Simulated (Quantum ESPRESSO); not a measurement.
# BaO (Fm-3m): converging a phonon run

Wanted: convergence of the phonon frequencies of BaO (Fm-3m).

Calculated with Quantum ESPRESSO 7.5; DFT LDA, scalar-relativistic, plane waves, PseudoDojo norm-conserving pseudopotentials.

Report form: the programs' logs are mostly left out.

The database entry behind the starting cell differs from later determinations by our own check (about 0.7 % short), so it need not match the best structure at ambient conditions.

## Step 1: Set-up

Symmetry: Fm-3m, No. 225, cubic system. Conventional cell: a = 5.500 Å, b = 5.500 Å, c = 5.500 Å, α = 90.00°, β = 90.00°, γ = 90.00°. Nearest to Ba lie 6 O at 2.75 Å. Nearest to O lie 6 Ba at 2.75 Å. Farther neighbours and most contacts between anions are not listed.

Coordinates:

```
Ba O
1.0
    -2.75000    0.00000    2.75000
     0.00000    2.75000    2.75000
    -2.75000    2.75000    0.00000
Ba O
1 1
Direct
  0.00000 0.00000 0.00000
  0.50000 0.50000 0.50000
```

## Step 2: A first look

Before anything dear is run, a loose run with smearing shows whether this is a metal and how far the cell is from rest.

probe.in

```
&control
   calculation = 'scf'
   prefix = 'x'
   outdir = './tmp'
   pseudo_dir = './pseudo'
   tprnfor = .true.
   tstress = .true.
   verbosity = 'high'
/
&system
   ibrav = 2
   celldm(1) = 10.39349369
   nat = 2
   ntyp = 2
   ecutwfc = 84.0
   occupations = 'smearing'
   smearing = 'gaussian'
   degauss = 0.01
/
&electrons
   conv_thr = 1.0d-07
   mixing_beta = 0.7
   electron_maxstep = 100
/
ATOMIC_SPECIES
 Ba    137.3270  Ba.upf
 O      15.9990  O.upf
ATOMIC_POSITIONS crystal
 Ba     0.000000000   0.000000000   0.000000000
 O      0.500000000   0.500000000   0.500000000
K_POINTS automatic
 6 6 6 0 0 0
```

On the command line:

```console
> OMP_NUM_THREADS=1 mpirun -n 8 pw.x -nk 8 -in probe.in > probe.out
```

Elapsed: 4.2 s, on 8 MPI ranks of Intel Xeon at 2.70GHz, shared host; 25 s of CPU time.

Numbers from this step:

- volume per atom: 20.80 Å³
- pressure: -2.138 GPa
- gap on the k-mesh: 1.800 eV

A gap of 1.8 eV opens on this mesh, so the crystal is taken as an insulator; the start stands at -2.1 GPa.

## Step 3: Relaxing the cell and atoms

Frequencies change by per cents with a per cent of volume, so the structure is first brought to rest at this level of theory.

relax.in

```
&control
   calculation = 'vc-relax'
   prefix = 'x'
   outdir = './tmp'
   pseudo_dir = './pseudo'
   tprnfor = .true.
   tstress = .true.
   forc_conv_thr = 2.0d-05
   etot_conv_thr = 1.0d-07
   nstep = 40
/
&system
   ibrav = 2
   celldm(1) = 10.39349369
   nat = 2
   ntyp = 2
   ecutwfc = 84.0
   occupations = 'fixed'
   nbnd = 10
/
&electrons
   conv_thr = 1.0d-11
   mixing_beta = 0.7
   electron_maxstep = 100
/
&ions
/
&cell
   press_conv_thr = 0.2
/
ATOMIC_SPECIES
 Ba    137.3270  Ba.upf
 O      15.9990  O.upf
ATOMIC_POSITIONS crystal
 Ba     0.000000000   0.000000000   0.000000000
 O      0.500000000   0.500000000   0.500000000
K_POINTS automatic
 10 10 10 0 0 0
```

On the command line:

```console
> OMP_NUM_THREADS=1 mpirun -n 8 pw.x -nk 8 -in relax.in > relax.out
```

Wall time 46 s (8 MPI ranks); 6.1 min of CPU time.

The steps of the relaxation:

```csv
step,energy less that of the first step (eV),largest force (eV/Å),pressure (GPa),volume (Å³)
1,0.0000,0.0000,-2.12,41.59
2,-0.0048,0.0000,-1.28,41.15
3,-0.0073,0.0000,0.07,40.48
4,-0.0073,0.0000,0.00,40.51
5,-0.0073,0.0000,0.00,40.51
6,-0.0072,0.0000,-0.01,40.51
```

```csv
"conventional cell, symmetrised",before,after,change
a (Å),5.500,5.452,-0.9 %
b (Å),5.500,5.452,-0.9 %
c (Å),5.500,5.452,-0.9 %
volume (Å³/atom),20.80,20.26,-2.6 %
```

Final coordinates:

```xyz
2
Lattice="-2.7260 0.0000 2.7260 0.0000 2.7260 2.7260 -2.7260 2.7260 0.0000" Properties=species:S:1:pos:R:3 pbc="T T T"
Ba    0.0000    0.0000    0.0000
O    -2.7260    2.7260    2.7260
```

The last row of the table of steps is pw.x's closing run on a basis chosen anew for the final cell, so its energy can jump.

This step gave:

```yaml
volume_per_atom: 20.26 Å³
pressure: -0.009 GPa
gap_on_the_k_mesh: 1.697 eV
```

The volume changes by -2.6 % from the cell with which this run began.

## Step 4: Self-consistent run for the response

The response is built on this ground state, so it is converged far tighter than an energy would need. With a gap, occupations are fixed, which also allows the response to an electric field.

scf.in

```
&control
   calculation = 'scf'
   prefix = 'x'
   outdir = './tmp'
   pseudo_dir = './pseudo'
   tprnfor = .true.
   tstress = .true.
/
&system
   ibrav = 2
   celldm(1) = 10.30262882
   nat = 2
   ntyp = 2
   ecutwfc = 84.0
   occupations = 'fixed'
   nbnd = 10
/
&electrons
   conv_thr = 1.0d-12
   mixing_beta = 0.7
   electron_maxstep = 100
/
ATOMIC_SPECIES
 Ba    137.3270  Ba.upf
 O      15.9990  O.upf
ATOMIC_POSITIONS crystal
 Ba     0.000000000   0.000000000   0.000000000
 O      0.500000000   0.500000000   0.500000000
K_POINTS automatic
 12 12 12 0 0 0
```

On the command line:

```console
> OMP_NUM_THREADS=1 mpirun -n 8 pw.x -nk 8 -in scf.in > scf.out
```

The job ended after 16 s (8 MPI ranks; 2.1 min of CPU time).

The cell stands at -0.009 GPa, close enough for phonons.

## Step 5: Zone-centre response

At q = 0 one unit cell holds all displacements; symmetry groups them into irreducible representations that are solved one by one. The response to a field gives ε∞ and the Born charges, which polar modes need.

ph.in

```
phonons
&inputph
   prefix = 'x'
   outdir = './tmp'
   fildyn = 'g.dyn'
   tr2_ph = 1.0d-18
   epsil = .true.
/
0.000000000000 0.000000000000 0.000000000000
```

On the command line:

```console
> OMP_NUM_THREADS=1 mpirun -n 8 ph.x -nk 8 -in ph.in > ph.out
```

Wall time 4.6 min (8 MPI ranks); 37 min of CPU time.

This step gave:

```yaml
miss_of_the_charge_sum_rule: 1.70e-4 e
largest_acoustic_frequency_at_the_zone_centre_before_the_sum_rule: 0.83 cm⁻¹
highest_optical_zone_centre_mode_no_lo_to_term: 97.92 cm⁻¹
lowest_optical_zone_centre_mode: 97.92 cm⁻¹
mean_high_frequency_dielectric_constant: 4.329
largest_born_charge_in_size_third_of_the_trace: 2.796 e
```

Born charge (rows field, columns displacement), before the sum rule (e), principal values of the symmetric part by kind of site:

```csv
atom,atoms with these values,low,middle,high,mean
Ba1,1,2.80,2.80,2.80,2.80
O2,1,-2.80,-2.80,-2.80,-2.80
```

In full for Ba1:

```
2.80 0.00 0.00
0.00 2.80 0.00
0.00 0.00 2.80
```

High-frequency dielectric tensor:

```
4.33 0.00 0.00
0.00 4.33 0.00
0.00 0.00 4.33
```

The acoustic modes at Γ come out as far as 0.8 cm⁻¹ from zero, where they should vanish, a small numerical error; the Born charges miss their sum rule by 1.7e-4 e, which is good.

## Step 6: Modes with the sum rule

A rigid shift of the crystal must cost nothing, but grids and finite bases break this; the acoustic sum rule is imposed before the matrix is diagonalised again. With Born charges the intensities follow, and the static dielectric tensor.

dynmat.in

```
&input
   fildyn = 'g.dyn'
   asr = 'simple'
   fileig = 'dynmat.eig'
   lperm = .true.
/
```

On the command line:

```console
> dynmat.x -in dynmat.in > dynmat.out
```

Wall time 0.7 s (1 thread).

Read from the output:

```yaml
highest_optical_zone_centre_mode_no_lo_to_term: 97.89 cm⁻¹
lowest_optical_zone_centre_mode: 97.89 cm⁻¹
mean_static_dielectric_constant: 73.49
```

Unit eigenvectors of the mass-weighted matrix after the sum rule; no LO-TO term. Modes at Γ, with each element's share of the kinetic energy:

```csv
mode,frequency (cm⁻¹),symmetry,Ba %,O %
1,0.0,acoustic,90,10
2,0.0,acoustic,90,10
3,0.0,acoustic,90,10
4,97.9,T1u,10,90
5,97.9,T1u,10,90
6,97.9,T1u,10,90
```

Displacements in mode 5 (97.9 cm⁻¹), the largest set to 1:
```
Ba1  0.00  0.00 -0.12
O2   0.00  0.00  1.00
```

Degenerate modes summed, no LO-TO term. Infrared lines, with heights relative to the strongest:

```csv
position (cm⁻¹),lines merged,label,"IR intensity, relative"
98,3,T1u,100
```

Static dielectric tensor (ions relaxed, fixed cell):

```
73.49  0.00  0.00
 0.00 73.49  0.00
 0.00  0.00 73.49
```

The rule moves no optical mode by more than 0.1 cm⁻¹.

## Step 7: The LO-TO splitting (1 0 0)

A longitudinal polar mode sets up a macroscopic field that stiffens it; the term hangs on the direction from which q goes to zero.

dynmat.in

```
&input
   fildyn = 'g.dyn'
   asr = 'simple'
   fileig = 'dynmat.eig'
   q(1) = 1.0
   q(2) = 0.0
   q(3) = 0.0
/
```

On the command line:

```console
> dynmat.x -in dynmat.in > dynmat.out
```

It took 0.67 s on 1 thread.

Numbers from this step:

| Item | Value |
| --- | --- |
| highest mode moved by the LO-TO term | 403.4 cm⁻¹ |

Zone-centre frequencies as printed; negative means imaginary. Modes:

```csv
mode,frequency (cm⁻¹)
1,0
2,0
3,0
4,97.89
5,97.89
6,403.4
```

The field moves one mode, from 98 to 403 cm⁻¹; the others stay.

## Step 8: Self-consistent run for the response, cutoff 29 Ry

Energy, stress and frequencies converge at unlike rates, so the cutoff is scanned on the frequencies themselves.

Changes to scf.in since step 4:

```diff
@@ -13,3 +13,3 @@
    ntyp = 2
-   ecutwfc = 84.0
+   ecutwfc = 29.0
    occupations = 'fixed'
```

On the command line:

```console
> OMP_NUM_THREADS=1 mpirun -n 8 pw.x -nk 8 -in scf.in > scf.out
```

Elapsed: 2.8 s, on 8 MPI ranks.

## Step 9: Zone-centre response, cutoff 29 Ry

It starts from a fresh copy of the ground state of step 8.

Changes to ph.in since step 5:

```diff
@@ -4,3 +4,3 @@
    outdir = './tmp'
-   fildyn = 'g.dyn'
+   fildyn = 's.dyn'
    tr2_ph = 1.0d-18
```

On the command line:

```console
> OMP_NUM_THREADS=1 mpirun -n 8 ph.x -nk 8 -in ph.in > ph.out
```

It took 29 s on 8 MPI ranks; 3.7 min of CPU time.

## Step 10: Ground state, cutoff 42 Ry

Changes to scf.in since step 8:

```diff
@@ -13,3 +13,3 @@
    ntyp = 2
-   ecutwfc = 29.0
+   ecutwfc = 42.0
    occupations = 'fixed'
```

On the command line:

```console
> OMP_NUM_THREADS=1 mpirun -n 8 pw.x -nk 8 -in scf.in > scf.out
```

It took 5.1 s on 8 MPI ranks.

## Step 11: Linear response at Γ, cutoff 42 Ry

It starts from a fresh copy of the ground state of step 10.

ph.in is that of step 9.

On the command line:

```console
> OMP_NUM_THREADS=1 mpirun -n 8 ph.x -nk 8 -in ph.in > ph.out
```

Wall time 53 s (8 MPI ranks).

## Step 12: Ground state, cutoff 55 Ry

Changes to scf.in since step 10:

```diff
@@ -13,3 +13,3 @@
    ntyp = 2
-   ecutwfc = 42.0
+   ecutwfc = 55.0
    occupations = 'fixed'
```

On the command line:

```console
> OMP_NUM_THREADS=1 mpirun -n 8 pw.x -nk 8 -in scf.in > scf.out
```

The job ended after 8.7 s (8 MPI ranks).

## Step 13: Linear response at Γ, cutoff 55 Ry

It starts from a fresh copy of the ground state of step 12.

ph.in is that of step 11.

On the command line:

```console
> OMP_NUM_THREADS=1 mpirun -n 8 ph.x -nk 8 -in ph.in > ph.out
```

Elapsed: 84 s, on 8 MPI ranks; 11 min of CPU time.

## Step 14: Ground state, cutoff 67 Ry

Changes to scf.in since step 12:

```diff
@@ -13,3 +13,3 @@
    ntyp = 2
-   ecutwfc = 55.0
+   ecutwfc = 67.0
    occupations = 'fixed'
```

On the command line:

```console
> OMP_NUM_THREADS=1 mpirun -n 8 pw.x -nk 8 -in scf.in > scf.out
```

Run time: 11 s. Hardware: 8 MPI ranks.

## Step 15: Zone-centre response, cutoff 67 Ry

It starts from a fresh copy of the ground state of step 14.

ph.in is that of step 13.

On the command line:

```console
> OMP_NUM_THREADS=1 mpirun -n 8 ph.x -nk 8 -in ph.in > ph.out
```

Wall time 1.7 min (8 MPI ranks).

The highest optical mode without the LO-TO term lies at 97.6 cm⁻¹, +0.8 from the run before.

## Step 16: Linear response at Γ, cutoff 84 Ry

It starts from a fresh copy of the ground state of step 4.

ph.in is that of step 15.

Elapsed: 3 min, on 8 MPI ranks.

The highest optical mode without the LO-TO term lies at 97.9 cm⁻¹, +0.3 from the run before.

## Step 17: Self-consistent run for the response, cutoff 105 Ry

Changes to scf.in since step 14:

```diff
@@ -13,3 +13,3 @@
    ntyp = 2
-   ecutwfc = 67.0
+   ecutwfc = 105.0
    occupations = 'fixed'
```

On the command line:

```console
> OMP_NUM_THREADS=1 mpirun -n 8 pw.x -nk 8 -in scf.in > scf.out
```

The job ended after 18 s (8 MPI ranks; 2.4 min of CPU time).

## Step 18: Zone-centre response, cutoff 105 Ry

It starts from a fresh copy of the ground state of step 17.

ph.in is that of step 16.

On the command line:

```console
> OMP_NUM_THREADS=1 mpirun -n 8 ph.x -nk 8 -in ph.in > ph.out
```

Run time: 3.4 min. Hardware: 8 MPI ranks.

The highest optical mode without the LO-TO term lies at 97.9 cm⁻¹, +0.0 from the run before.

## Step 19: The series together: ecutwfc

No sum rule. Series, by row:

```csv
ecutwfc (Ry),mode 1 (cm⁻¹),mode 2 (cm⁻¹),mode 3 (cm⁻¹),mode 4 (cm⁻¹),mode 5 (cm⁻¹),mode 6 (cm⁻¹),mean ε∞,pressure (GPa),CPU time (s)
29,-105.5,-105.5,-105.5,20.81,20.81,20.81,4.565,-68.68,244.6
42,-5.63,-5.63,-5.63,102.9,102.9,102.9,4.355,-28.06,457.2
55,-3.29,-3.29,-3.29,96.79,96.79,96.79,4.331,-7.2,731.4
67,-0.86,-0.86,-0.86,97.59,97.59,97.59,4.328,-1.19,911.3
84,0.83,0.83,0.83,97.92,97.92,97.92,4.329,-0.01,1586
105,0.95,0.95,0.95,97.93,97.93,97.93,4.329,0.01,1774
```

Shifts of the modes along the series. Frequency less that of the tightest run, optical mode 1 against ecutwfc:

```csv
ecutwfc (Ry),"frequency less that of the tightest run, optical mode 1 (cm⁻¹)"
29.0,-203
42.0,4.93
55.0,-1.14
67.0,-0.34
84.0,-0.01
105.0,0
```

The loosest runs are far off; in its optical modes the run next to the reference lies 0.01 cm⁻¹ from it.

## Step 20: Self-consistent run for the response, k mesh 2×2×2

Changes to scf.in since step 17:

```diff
@@ -13,3 +13,3 @@
    ntyp = 2
-   ecutwfc = 105.0
+   ecutwfc = 84.0
    occupations = 'fixed'
@@ -29,2 +29,2 @@
 K_POINTS automatic
- 12 12 12 0 0 0
+ 2 2 2 0 0 0
```

On the command line:

```console
> OMP_NUM_THREADS=1 mpirun -n 8 pw.x -nk 2 -in scf.in > scf.out
```

Run time: 2.8 s. Hardware: 8 MPI ranks; 20 s of CPU time.

## Step 21: Linear response at Γ, k mesh 2×2×2

The response is a sum over the zone, so the k mesh is scanned at a fixed cell.

It starts from a fresh copy of the ground state of step 20.

ph.in is that of step 18.

On the command line:

```console
> OMP_NUM_THREADS=1 mpirun -n 8 ph.x -nk 2 -in ph.in > ph.out
```

The job ended after 31 s (8 MPI ranks; 4.1 min of CPU time).

## Step 22: Self-consistent run for the response, k mesh 3×3×3

Changes to scf.in since step 20:

```diff
@@ -29,2 +29,2 @@
 K_POINTS automatic
- 2 2 2 0 0 0
+ 3 3 3 0 0 0
```

On the command line:

```console
> OMP_NUM_THREADS=1 mpirun -n 8 pw.x -nk 4 -in scf.in > scf.out
```

It took 2.9 s on 8 MPI ranks; 18 s of CPU time.

## Step 23: Zone-centre response, k mesh 3×3×3

It starts from a fresh copy of the ground state of step 22.

ph.in is that of step 21.

On the command line:

```console
> OMP_NUM_THREADS=1 mpirun -n 8 ph.x -nk 4 -in ph.in > ph.out
```

The job ended after 32 s (8 MPI ranks).

## Step 24: Self-consistent run for the response, k mesh 4×4×4

Changes to scf.in since step 22:

```diff
@@ -29,2 +29,2 @@
 K_POINTS automatic
- 3 3 3 0 0 0
+ 4 4 4 0 0 0
```

On the command line:

```console
> OMP_NUM_THREADS=1 mpirun -n 8 pw.x -nk 8 -in scf.in > scf.out
```

It took 3.8 s on 8 MPI ranks; 28 s of CPU time.

## Step 25: Zone-centre response, k mesh 4×4×4

It starts from a fresh copy of the ground state of step 24.

ph.in is that of step 23.

On the command line:

```console
> OMP_NUM_THREADS=1 mpirun -n 8 ph.x -nk 8 -in ph.in > ph.out
```

Run time: 42 s. Hardware: 8 MPI ranks.

## Step 26: Self-consistent run for the response, k mesh 6×6×6

Changes to scf.in since step 24:

```diff
@@ -29,2 +29,2 @@
 K_POINTS automatic
- 4 4 4 0 0 0
+ 6 6 6 0 0 0
```

On the command line:

```console
> OMP_NUM_THREADS=1 mpirun -n 8 pw.x -nk 8 -in scf.in > scf.out
```

The job ended after 5.3 s (8 MPI ranks).

## Step 27: Linear response at Γ, k mesh 6×6×6

It starts from a fresh copy of the ground state of step 26.

ph.in is that of step 25.

On the command line:

```console
> OMP_NUM_THREADS=1 mpirun -n 8 ph.x -nk 8 -in ph.in > ph.out
```

The job ended after 44 s (8 MPI ranks; 5.8 min of CPU time).

## Step 28: Self-consistent run for the response, k mesh 8×8×8

Changes to scf.in since step 26:

```diff
@@ -29,2 +29,2 @@
 K_POINTS automatic
- 6 6 6 0 0 0
+ 8 8 8 0 0 0
```

On the command line:

```console
> OMP_NUM_THREADS=1 mpirun -n 8 pw.x -nk 8 -in scf.in > scf.out
```

It took 9.6 s on 8 MPI ranks.

## Step 29: Linear response at Γ, k mesh 8×8×8

It starts from a fresh copy of the ground state of step 28.

ph.in is that of step 27.

On the command line:

```console
> OMP_NUM_THREADS=1 mpirun -n 8 ph.x -nk 8 -in ph.in > ph.out
```

The job ended after 2.1 min (8 MPI ranks; 17 min of CPU time).

## Step 30: Zone-centre response, k mesh 12×12×12

It starts from a fresh copy of the ground state of step 4.

ph.in is that of step 29.

The job ended after 3.5 min (8 MPI ranks).

The highest optical mode without the LO-TO term lies at 97.9 cm⁻¹, +0.0 from the run before.

## Step 31: Self-consistent run for the response, k mesh 16×16×16

Changes to scf.in since step 28:

```diff
@@ -29,2 +29,2 @@
 K_POINTS automatic
- 8 8 8 0 0 0
+ 16 16 16 0 0 0
```

On the command line:

```console
> OMP_NUM_THREADS=1 mpirun -n 8 pw.x -nk 8 -in scf.in > scf.out
```

The job ended after 41 s (8 MPI ranks; 5.4 min of CPU time).

## Step 32: Linear response at Γ, k mesh 16×16×16

It starts from a fresh copy of the ground state of step 31.

ph.in is that of step 30.

On the command line:

```console
> OMP_NUM_THREADS=1 mpirun -n 8 ph.x -nk 8 -in ph.in > ph.out
```

Run time: 6.1 min. Hardware: 8 MPI ranks; 48 min of CPU time.

The highest optical mode without the LO-TO term lies at 97.9 cm⁻¹, -0.0 from the run before.

## Step 33: The series together: k divisions

No sum rule. Series, by row:

```csv
k divisions (longest),mode 1 (cm⁻¹),mode 2 (cm⁻¹),mode 3 (cm⁻¹),mode 4 (cm⁻¹),mode 5 (cm⁻¹),mode 6 (cm⁻¹),mean ε∞,pressure (GPa),CPU time (s)
2,-330.6,-330.6,-330.6,-0.22,-0.22,-0.22,8.302,-0.16,263.1
3,-62.88,-62.88,-62.88,-0.81,-0.81,-0.81,4.98,0.04,267.6
4,0.57,0.57,0.57,78.9,78.9,78.9,4.579,0.02,357.3
6,-0.55,-0.55,-0.55,96.88,96.88,96.88,4.357,-0.01,388.6
8,1.21,1.21,1.21,97.88,97.88,97.88,4.332,-0.01,1084
12,0.83,0.83,0.83,97.92,97.92,97.92,4.329,-0.01,1802
16,0.6,0.6,0.6,97.9,97.9,97.9,4.328,-0.01,3229
```

Shifts of the modes along the series. Table of frequency less that of the tightest run, optical mode 1 by k divisions:

```csv
k divisions,"frequency less that of the tightest run, optical mode 1 (cm⁻¹)"
2.00,-429
3.00,-161
4.00,-19
6.00,-1.02
8.00,-0.02
12.00,0.02
16.00,0
```

The loosest runs are far off; in its optical modes the run next to the reference lies 0.02 cm⁻¹ from it.

## Step 34: Self-consistent run for the response, ecutrho 336 Ry

Changes to scf.in since step 31:

```diff
@@ -29,2 +29,2 @@
 K_POINTS automatic
- 16 16 16 0 0 0
+ 12 12 12 0 0 0
```

On the command line:

```console
> OMP_NUM_THREADS=1 mpirun -n 8 pw.x -nk 8 -in scf.in > scf.out
```

It took 12 s on 8 MPI ranks; 93 s of CPU time.

## Step 35: Zone-centre response, ecutrho 336 Ry

The density cutoff sets the real-space grid. Four times the wave cutoff is exact for the density of norm-conserving files; finer grids help exchange and correlation, core corrections and augmentation charges.

It starts from a fresh copy of the ground state of step 34.

ph.in is that of step 32.

On the command line:

```console
> OMP_NUM_THREADS=1 mpirun -n 8 ph.x -nk 8 -in ph.in > ph.out
```

It took 2.7 min on 8 MPI ranks; 21 min of CPU time.

The highest optical mode without the LO-TO term lies at 97.9 cm⁻¹.

## Step 36: Ground state, ecutrho 504 Ry

Changes to scf.in since step 34:

```diff
@@ -14,2 +14,3 @@
    ecutwfc = 84.0
+   ecutrho = 504.0
    occupations = 'fixed'
```

On the command line:

```console
> OMP_NUM_THREADS=1 mpirun -n 8 pw.x -nk 8 -in scf.in > scf.out
```

It took 18 s on 8 MPI ranks.

## Step 37: Linear response at Γ, ecutrho 504 Ry

It starts from a fresh copy of the ground state of step 36.

ph.in is that of step 35.

On the command line:

```console
> OMP_NUM_THREADS=1 mpirun -n 8 ph.x -nk 8 -in ph.in > ph.out
```

Run time: 3.8 min. Hardware: 8 MPI ranks; 30 min of CPU time.

The highest optical mode without the LO-TO term lies at 97.9 cm⁻¹, +0.0 from the run before.

## Step 38: Ground state, ecutrho 672 Ry

Changes to scf.in since step 36:

```diff
@@ -14,3 +14,3 @@
    ecutwfc = 84.0
-   ecutrho = 504.0
+   ecutrho = 672.0
    occupations = 'fixed'
```

On the command line:

```console
> OMP_NUM_THREADS=1 mpirun -n 8 pw.x -nk 8 -in scf.in > scf.out
```

Elapsed: 18 s, on 8 MPI ranks; 2.4 min of CPU time.

## Step 39: Linear response at Γ, ecutrho 672 Ry

It starts from a fresh copy of the ground state of step 38.

ph.in is that of step 37.

On the command line:

```console
> OMP_NUM_THREADS=1 mpirun -n 8 ph.x -nk 8 -in ph.in > ph.out
```

The job ended after 3.8 min (8 MPI ranks; 30 min of CPU time).

The highest optical mode without the LO-TO term lies at 97.9 cm⁻¹, -0.0 from the run before.

[end of part 1 of 2]

[Host names and launcher messages were left out of these logs when they were recorded.]

[Logs are printed without paths, hosts, clocks, repeated set-up lines and the standing remarks that a program may print on its own settings, such as how far it seeks lower states.]

[Hosts, paths, dates, database ids (printed as entryN), source tags and the programs' standing remarks are cut or masked in the printed files.]
